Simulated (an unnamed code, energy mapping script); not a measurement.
## EuZn2As2: exchange couplings from total energies

Aim: the exchange couplings of EuZn2As2 from the energies of a few collinear orders, and the ordering temperature that they give.

Program: the unnamed code. Level of theory: PBE; plane waves, collinear spin, no spin–orbit coupling. Results are calculated unless marked as measured.

This is a report of a sequence of runs, with most program output left out.

In doubt: warnings of the run leave room for a lower electronic state (steps 3, 5, 7, 11), so energies may not be the lowest and differences between runs may mislead.

## Step 1: The starting structure

It takes space group P-3m1 (No. 164, trigonal). Conventional cell: a = 4.207 Å, b = 4.207 Å, c = 7.088 Å, α = 90.00°, β = 90.00°, γ = 120.00°. Nearest to Eu lie 6 As at 3.08 Å. Nearest to Zn lie 4 As at 2.53 to 2.59 Å. As has 4 Zn at 2.53 to 2.59 Å and 3 Eu at 3.08 Å nearest. Farther neighbours are not listed.

Coordinates:

```cif
data_structure
_symmetry_space_group_name_H-M 'P 1'
_symmetry_Int_Tables_number 1
_cell_length_a 4.2070
_cell_length_b 4.2070
_cell_length_c 7.0876
_cell_angle_alpha 90.000
_cell_angle_beta 90.000
_cell_angle_gamma 120.000
_cell_volume 108.64
loop_
_atom_site_label
_atom_site_type_symbol
_atom_site_fract_x
_atom_site_fract_y
_atom_site_fract_z
_atom_site_occupancy
Eu1 Eu 0.00000 0.00000 0.00000 1
Zn2 Zn 0.66667 0.33333 0.36751 1
Zn3 Zn 0.33333 0.66667 0.63249 1
As4 As 0.66667 0.33333 0.73305 1
As5 As 0.33333 0.66667 0.26695 1
```

The cell comes from a database of computed structures, and need not be the one that the compound takes in experiment.

A plain semilocal functional is the cheapest rung. It tends to spread open shells too far.

## Step 2: Run 1 (parallel; cell A, 10 atoms)

Each cell gets its own parallel run on the same mesh, so that most of the mesh error cancels in the differences.

File input.yaml:

```yaml
crystal:
  lattice:
    - [-4.207007071, 0.0, 0.0]
    - [0.0, 0.0, -7.087597453]
    - [1.0e-09, -7.286749994, 0.0]
  atoms:
    - { symbol: Eu, position: [0.5, 0.0, 0.5], spin: 7.0 }
    - { symbol: Eu, position: [0.0, 0.0, 0.0], spin: 7.0 }
    - { symbol: Zn, position: [0.0, 0.63249327, 0.333333334] }
    - { symbol: Zn, position: [0.499999999, 0.63249327, 0.833333334] }
    - { symbol: Zn, position: [0.500000001, 0.36750673, 0.166666666] }
    - { symbol: Zn, position: [0.0, 0.36750673, 0.666666666] }
    - { symbol: As, position: [0.0, 0.26694687, 0.333333334] }
    - { symbol: As, position: [0.499999999, 0.26694687, 0.833333334] }
    - { symbol: As, position: [0.500000001, 0.73305313, 0.166666666] }
    - { symbol: As, position: [0.0, 0.73305313, 0.666666666] }
magnetization:
  spin_polarized: true
kpoints:
  mp_grid: { grid: [7, 5, 4] }
hamiltonian:
  xc: pbe
scf:
  occupations: { method: fermi_dirac, width: 0.1 }
output:
  eigenvalues: true
```

Started as:

```console
$ dft run input.yaml --threads 4 --pin off --max-ram 8192MiB --backend cpu --events-out ev --progress --plain --runs-dir out
```

Run time: 55 s. Hardware: 4 threads of Arm Neoverse V1, shared host; peak memory 1.6 GiB.

Spin moment in the sphere by atom:

| atom | spin moment in the sphere (μB) |
| --- | --- |
| Eu1 | 6.75 |
| Eu2 | 6.75 |
| Zn3 | 0.00 |
| Zn4 | 0.00 |
| Zn5 | 0.00 |
| Zn6 | 0.00 |
| As7 | -0.02 |
| As8 | -0.02 |
| As9 | -0.02 |
| As10 | -0.02 |

The run ends ferromagnetic.

## Step 3: Run 2 (compensated +−; cell A, 10 atoms)

This order reverses 4 of the 6 neighbours at 4.21 Å, 0 of the 2 neighbours at 7.09 Å and 4 of the 6 neighbours at 7.29 Å, counted for an average magnetic atom.

Changes to input.yaml since step 2:

```diff
@@ -7,3 +7,3 @@
     - { symbol: Eu, position: [0.5, 0.0, 0.5], spin: 7.0 }
-    - { symbol: Eu, position: [0.0, 0.0, 0.0], spin: 7.0 }
+    - { symbol: Eu, position: [0.0, 0.0, 0.0], spin: -7.0 }
     - { symbol: Zn, position: [0.0, 0.63249327, 0.333333334] }
```

Wall time 41 s (4 threads); peak memory 1.5 GiB; 2.7 min of CPU time.

Spin moment in the sphere by atom:

| atom | spin moment in the sphere (μB) |
| --- | --- |
| Eu1 | 6.74 |
| Eu2 | -6.74 |
| Zn3 | 0.00 |
| Zn4 | 0.00 |
| Zn5 | 0.00 |
| Zn6 | 0.00 |
| As7 | 0.00 |
| As8 | 0.00 |
| As9 | 0.00 |
| As10 | 0.00 |

The run ends antiferromagnetic, 20.91 meV a magnetic atom above the parallel order of its cell (energies taken at zero occupation width, not the printed F).

## Step 4: Parallel start in cell B (10 atoms)

A new cell needs its own zero of energy.

This run holds the same structure in another cell (b 7.088 → 7.287 Å, c 7.287 → 8.242 Å, α 90.0 → 116.2°, β 90.0 → 104.8°).

File input.yaml:

```yaml
crystal:
  lattice:
    - [-4.207007071, 0.0, 0.0]
    - [-1.0e-09, 7.286749994, 0.0]
    - [2.103503536, -3.643374997, -7.087597453]
  atoms:
    - { symbol: Eu, position: [0.0, 0.0, 0.0], spin: 7.0 }
    - { symbol: Eu, position: [0.5, 0.5, 0.0], spin: 7.0 }
    - { symbol: Zn, position: [0.316246634, 0.982913302, 0.63249327] }
    - { symbol: Zn, position: [0.816246635, 0.482913302, 0.63249327] }
    - { symbol: Zn, position: [0.683753366, 0.017086698, 0.36750673] }
    - { symbol: Zn, position: [0.183753365, 0.517086698, 0.36750673] }
    - { symbol: As, position: [0.133473434, 0.800140101, 0.26694687] }
    - { symbol: As, position: [0.633473435, 0.300140102, 0.26694687] }
    - { symbol: As, position: [0.866526565, 0.199859898, 0.73305313] }
    - { symbol: As, position: [0.366526565, 0.699859898, 0.73305313] }
magnetization:
  spin_polarized: true
kpoints:
  mp_grid: { grid: [8, 5, 8] }
hamiltonian:
  xc: pbe
scf:
  occupations: { method: fermi_dirac, width: 0.1 }
output:
  eigenvalues: true
```

It took 1.8 min on 4 threads; peak memory 2.5 GiB.

The run ends ferromagnetic. For each magnetic atom its energy differs from the parallel run of the first cell by 0.20 meV, an error that one common reference would have brought in.

## Step 5: Compensated +− start in cell B (10 atoms)

This order reverses 4 of the 6 neighbours at 4.21 Å, 2 of the 2 neighbours at 7.09 Å and 4 of the 6 neighbours at 7.29 Å, counted for an average magnetic atom.

Changes to input.yaml since step 4:

```diff
@@ -7,3 +7,3 @@
     - { symbol: Eu, position: [0.0, 0.0, 0.0], spin: 7.0 }
-    - { symbol: Eu, position: [0.5, 0.5, 0.0], spin: 7.0 }
+    - { symbol: Eu, position: [0.5, 0.5, 0.0], spin: -7.0 }
     - { symbol: Zn, position: [0.316246634, 0.982913302, 0.63249327] }
```

The job ended after 1.8 min (4 threads; peak memory 2.6 GiB).

The run ends antiferromagnetic, 20.72 meV a magnetic atom above the parallel order of its cell (energies taken at zero occupation width, not the printed F).

## Step 6: Parallel start in cell C (15 atoms)

The parallel order again, as the reference for this cell.

File input.yaml:

```yaml
crystal:
  lattice:
    - [0.0, 0.0, -7.087597453]
    - [-1.0e-09, 7.286749994, 0.0]
    - [6.310510607, -3.643374997, 0.0]
  atoms:
    - { symbol: Eu, position: [0.0, 0.0, 0.0], spin: 7.0 }
    - { symbol: Eu, position: [0.0, 0.333333333, 0.666666667], spin: 7.0 }
    - { symbol: Eu, position: [0.0, 0.666666667, 0.333333333], spin: 7.0 }
    - { symbol: Zn, position: [0.63249327, 0.333333333, 0.333333334] }
    - { symbol: Zn, position: [0.63249327, 0.666666667, 0.0] }
    - { symbol: Zn, position: [0.63249327, 0.0, 0.666666667] }
    - { symbol: Zn, position: [0.36750673, 0.333333333, 0.0] }
    - { symbol: Zn, position: [0.36750673, 0.666666667, 0.666666666] }
    - { symbol: Zn, position: [0.36750673, 0.0, 0.333333333] }
    - { symbol: As, position: [0.26694687, 0.333333333, 0.333333334] }
    - { symbol: As, position: [0.26694687, 0.666666667, 0.0] }
    - { symbol: As, position: [0.26694687, 0.0, 0.666666667] }
    - { symbol: As, position: [0.73305313, 0.333333333, 0.0] }
    - { symbol: As, position: [0.73305313, 0.666666667, 0.666666666] }
    - { symbol: As, position: [0.73305313, 0.0, 0.333333333] }
magnetization:
  spin_polarized: true
kpoints:
  mp_grid: { grid: [5, 5, 5] }
hamiltonian:
  xc: pbe
scf:
  occupations: { method: fermi_dirac, width: 0.1 }
output:
  eigenvalues: true
```

The job ended after 65 s (4 threads; peak memory 2.1 GiB; 4.3 min of CPU time).

The run ends ferromagnetic. For each magnetic atom its energy differs from the parallel run of the first cell by -0.86 meV, an error that one common reference would have brought in.

## Step 7: Uncompensated ++− start in cell C (15 atoms)

This order reverses 4 of the 6 neighbours at 4.21 Å, 0 of the 2 neighbours at 7.09 Å and 0 of the 6 neighbours at 7.29 Å, counted for an average magnetic atom.

Changes to input.yaml since step 6:

```diff
@@ -8,3 +8,3 @@
     - { symbol: Eu, position: [0.0, 0.333333333, 0.666666667], spin: 7.0 }
-    - { symbol: Eu, position: [0.0, 0.666666667, 0.333333333], spin: 7.0 }
+    - { symbol: Eu, position: [0.0, 0.666666667, 0.333333333], spin: -7.0 }
     - { symbol: Zn, position: [0.63249327, 0.333333333, 0.333333334] }
```

Run time: 77 s. Hardware: 4 threads; peak memory 2.1 GiB.

The run ends ferrimagnetic, 21.12 meV a magnetic atom above the parallel order of its cell (energies taken at zero occupation width, not the printed F).

## Step 8: Order 7: parallel, cell D of 10 atoms

File input.yaml:

```yaml
crystal:
  lattice:
    - [4.207007071, 0.0, 0.0]
    - [-2.103503536, 3.643374997, 0.0]
    - [0.0, 0.0, 14.175194906]
  atoms:
    - { symbol: Eu, position: [0.0, 0.0, 0.0], spin: 7.0 }
    - { symbol: Eu, position: [0.0, 0.0, 0.5], spin: 7.0 }
    - { symbol: Zn, position: [0.666666667, 0.333333333, 0.183753365] }
    - { symbol: Zn, position: [0.666666667, 0.333333333, 0.683753365] }
    - { symbol: Zn, position: [0.333333333, 0.666666667, 0.316246635] }
    - { symbol: Zn, position: [0.333333333, 0.666666667, 0.816246635] }
    - { symbol: As, position: [0.666666667, 0.333333333, 0.366526565] }
    - { symbol: As, position: [0.666666667, 0.333333333, 0.866526565] }
    - { symbol: As, position: [0.333333333, 0.666666667, 0.133473435] }
    - { symbol: As, position: [0.333333333, 0.666666667, 0.633473435] }
magnetization:
  spin_polarized: true
kpoints:
  mp_grid: { grid: [8, 8, 3] }
hamiltonian:
  xc: pbe
scf:
  occupations: { method: fermi_dirac, width: 0.1 }
output:
  eigenvalues: true
```

The job ended after 30 s (4 threads; peak memory 1.2 GiB).

The run ends ferromagnetic. For each magnetic atom its energy differs from the parallel run of the first cell by 0.30 meV, an error that one common reference would have brought in.

## Step 9: Order 8: compensated +−, cell D of 10 atoms

This order reverses 0 of the 6 neighbours at 4.21 Å, 2 of the 2 neighbours at 7.09 Å and 0 of the 6 neighbours at 7.29 Å, counted for an average magnetic atom.

Changes to input.yaml since step 8:

```diff
@@ -7,3 +7,3 @@
     - { symbol: Eu, position: [0.0, 0.0, 0.0], spin: 7.0 }
-    - { symbol: Eu, position: [0.0, 0.0, 0.5], spin: 7.0 }
+    - { symbol: Eu, position: [0.0, 0.0, 0.5], spin: -7.0 }
     - { symbol: Zn, position: [0.666666667, 0.333333333, 0.183753365] }
```

It took 22 s on 4 threads; peak memory 1.2 GiB.

The run ends antiferromagnetic, 3.79 meV a magnetic atom above the parallel order of its cell (energies taken at zero occupation width, not the printed F).

## Step 10: Parallel start in cell E (15 atoms)

File input.yaml:

```yaml
crystal:
  lattice:
    - [4.207007071, 0.0, 0.0]
    - [-2.103503536, 3.643374997, 0.0]
    - [0.0, 0.0, 21.262792359]
  atoms:
    - { symbol: Eu, position: [0.0, 0.0, 0.0], spin: 7.0 }
    - { symbol: Eu, position: [0.0, 0.0, 0.333333333], spin: 7.0 }
    - { symbol: Eu, position: [0.0, 0.0, 0.666666667], spin: 7.0 }
    - { symbol: Zn, position: [0.666666667, 0.333333333, 0.122502243] }
    - { symbol: Zn, position: [0.666666667, 0.333333333, 0.455835577] }
    - { symbol: Zn, position: [0.666666667, 0.333333333, 0.78916891] }
    - { symbol: Zn, position: [0.333333333, 0.666666667, 0.21083109] }
    - { symbol: Zn, position: [0.333333333, 0.666666667, 0.544164423] }
    - { symbol: Zn, position: [0.333333333, 0.666666667, 0.877497757] }
    - { symbol: As, position: [0.666666667, 0.333333333, 0.244351043] }
    - { symbol: As, position: [0.666666667, 0.333333333, 0.577684377] }
    - { symbol: As, position: [0.666666667, 0.333333333, 0.91101771] }
    - { symbol: As, position: [0.333333333, 0.666666667, 0.08898229] }
    - { symbol: As, position: [0.333333333, 0.666666667, 0.422315623] }
    - { symbol: As, position: [0.333333333, 0.666666667, 0.755648957] }
magnetization:
  spin_polarized: true
kpoints:
  mp_grid: { grid: [8, 8, 2] }
hamiltonian:
  xc: pbe
scf:
  occupations: { method: fermi_dirac, width: 0.1 }
output:
  eigenvalues: true
```

Run time: 67 s. Hardware: 4 threads; peak memory 2.1 GiB; 4.4 min of CPU time.

The run ends ferromagnetic. For each magnetic atom its energy differs from the parallel run of the first cell by 0.30 meV, an error that one common reference would have brought in.

## Step 11: Run 10 (uncompensated ++−; cell E, 15 atoms)

This order reverses 0 of the 6 neighbours at 4.21 Å, 1.33 of the 2 neighbours at 7.09 Å and 0 of the 6 neighbours at 7.29 Å, counted for an average magnetic atom.

Changes to input.yaml since step 10:

```diff
@@ -8,3 +8,3 @@
     - { symbol: Eu, position: [0.0, 0.0, 0.333333333], spin: 7.0 }
-    - { symbol: Eu, position: [0.0, 0.0, 0.666666667], spin: 7.0 }
+    - { symbol: Eu, position: [0.0, 0.0, 0.666666667], spin: -7.0 }
     - { symbol: Zn, position: [0.666666667, 0.333333333, 0.122502243] }
```

The job ended after 75 s (4 threads; peak memory 2.1 GiB; 4.9 min of CPU time).

The run ends ferrimagnetic, 2.54 meV a magnetic atom above the parallel order of its cell (energies taken at zero occupation width, not the printed F).

## Step 12: From energies to couplings

Each energy difference is a sum of couplings weighted by the pairs that the order reverses. A few near shells are fitted to the differences by least squares. Energies are those extrapolated to zero occupation width, not the free energies F.

The orders side by side; each is measured from the parallel order in the same cell and on the same mesh:

| order | atoms | energy (meV a magnetic atom) | moments (μB) | moments kept as typed | opposed neighbours at 4.21, 7.09, 7.29 Å |
| --- | --- | --- | --- | --- | --- |
| parallel in cell A | 10 | 0.00 | 6.75 | yes | 0, 0, 0 |
| compensated +− in cell A | 10 | 20.91 | 6.74 | yes | 4, 0, 4 |
| parallel in cell B | 10 | 0.00 | 6.76 | yes | 0, 0, 0 |
| compensated +− in cell B | 10 | 20.72 | 6.74 | yes | 4, 2, 4 |
| parallel in cell C | 15 | 0.00 | 6.76 | yes | 0, 0, 0 |
| uncompensated ++− in cell C | 15 | 21.12 | 6.73 to 6.75 | yes | 4, 0, 0 |
| parallel in cell D | 10 | 0.00 | 6.75 | yes | 0, 0, 0 |
| compensated +− in cell D | 10 | 3.79 | 6.76 | yes | 0, 2, 0 |
| parallel in cell E | 15 | 0.00 | 6.75 | yes | 0, 0, 0 |
| uncompensated ++− in cell E | 15 | 2.54 | 6.76 | yes | 0, 1.33, 0 |

Fitted to E = −Σ J e·e over ordered pairs of unit vectors (J > 0 favours parallel moments):

| pair | distance (Å) | neighbours | J (meV) |
| --- | --- | --- | --- |
| Eu–Eu | 4.21 | 6 | 2.39 |
| Eu–Eu | 7.09 | 2 | 0.200 |
| Eu–Eu | 7.29 | 6 | -0.0264 |
| Eu–Eu | 8.24 | 12 | 0.125 |

These orders cannot tell some unfitted shells from fitted ones: the value at 4.21 Å holds J(4.21) + J(8.41) and the value at 7.29 Å holds J(7.29) − J(8.41); other unfitted shells add to the values wholly or in part. No temperature is drawn.

The script's first fit left out a shell that the energies need; these couplings were computed anew from the same energies.

## Step 13: Beside the first set of runs

The first set of orders, under PBE+U (6 eV), took 45 min of CPU time summed over its finished orders (seed run apart), these 43 min.

```csv
quantity,this set,first set
"J at 4.21 Å, meV",2.39,0.620
"J at 7.09 Å, meV",0.200,0.0343
"J at 7.29 Å, meV",-0.0264,-0.0949
"J at 8.24 Å, meV",0.125,-0.0234
```

The coupling that led in the first set goes from 0.620 to 2.39 meV.

## Step 14: Summary of results

- lowest order tried: parallel
- largest fitted value (a combination of shells), Eu–Eu at 4.21 Å: 2.39 meV

What this shows: Of the orders tried, EuZn2As2 prefers parallel moments under PBE. The coupling at 4.21 Å is 3.9 times that of the first set, at 0.95 times the CPU time. The largest fitted value is 2.4 meV, at 4.21 Å. It is a combination of shells that these orders cannot split, so neither its size nor its sign can be laid on that pair alone. The orders also reverse pairs at 8.41 Å, which are not fitted, so the fitted values hold their part too. The 5 differences hold only 4 independent equations for a pair model, so the fit of 4 couplings has none to spare and its small miss tests the pair form alone. In the fitted orders moments change by up to 0.42 % against the parallel run of the same cell, so their size stays put. Every order is gapless on its mesh at this level. In a metal exchange reaches farther, and a short model of fixed moments is less apt. With a near shell that the orders cannot separate, no temperature is given.

[Logs and program files are shortened in this print: banners, set-up blocks, solver, clock and traceback lines can be left out without a mark of their own.]

[Logs are printed without paths, hosts, clocks, repeated set-up lines and the standing remarks that a program may print on its own settings, such as how far it seeks lower states.]

[Hosts, paths, dates, database ids (printed as entryN), source tags and the programs' standing remarks are cut or masked in the printed files.]

[Where a cell is said to come from a database of computed structures, the database is the Materials Project.]
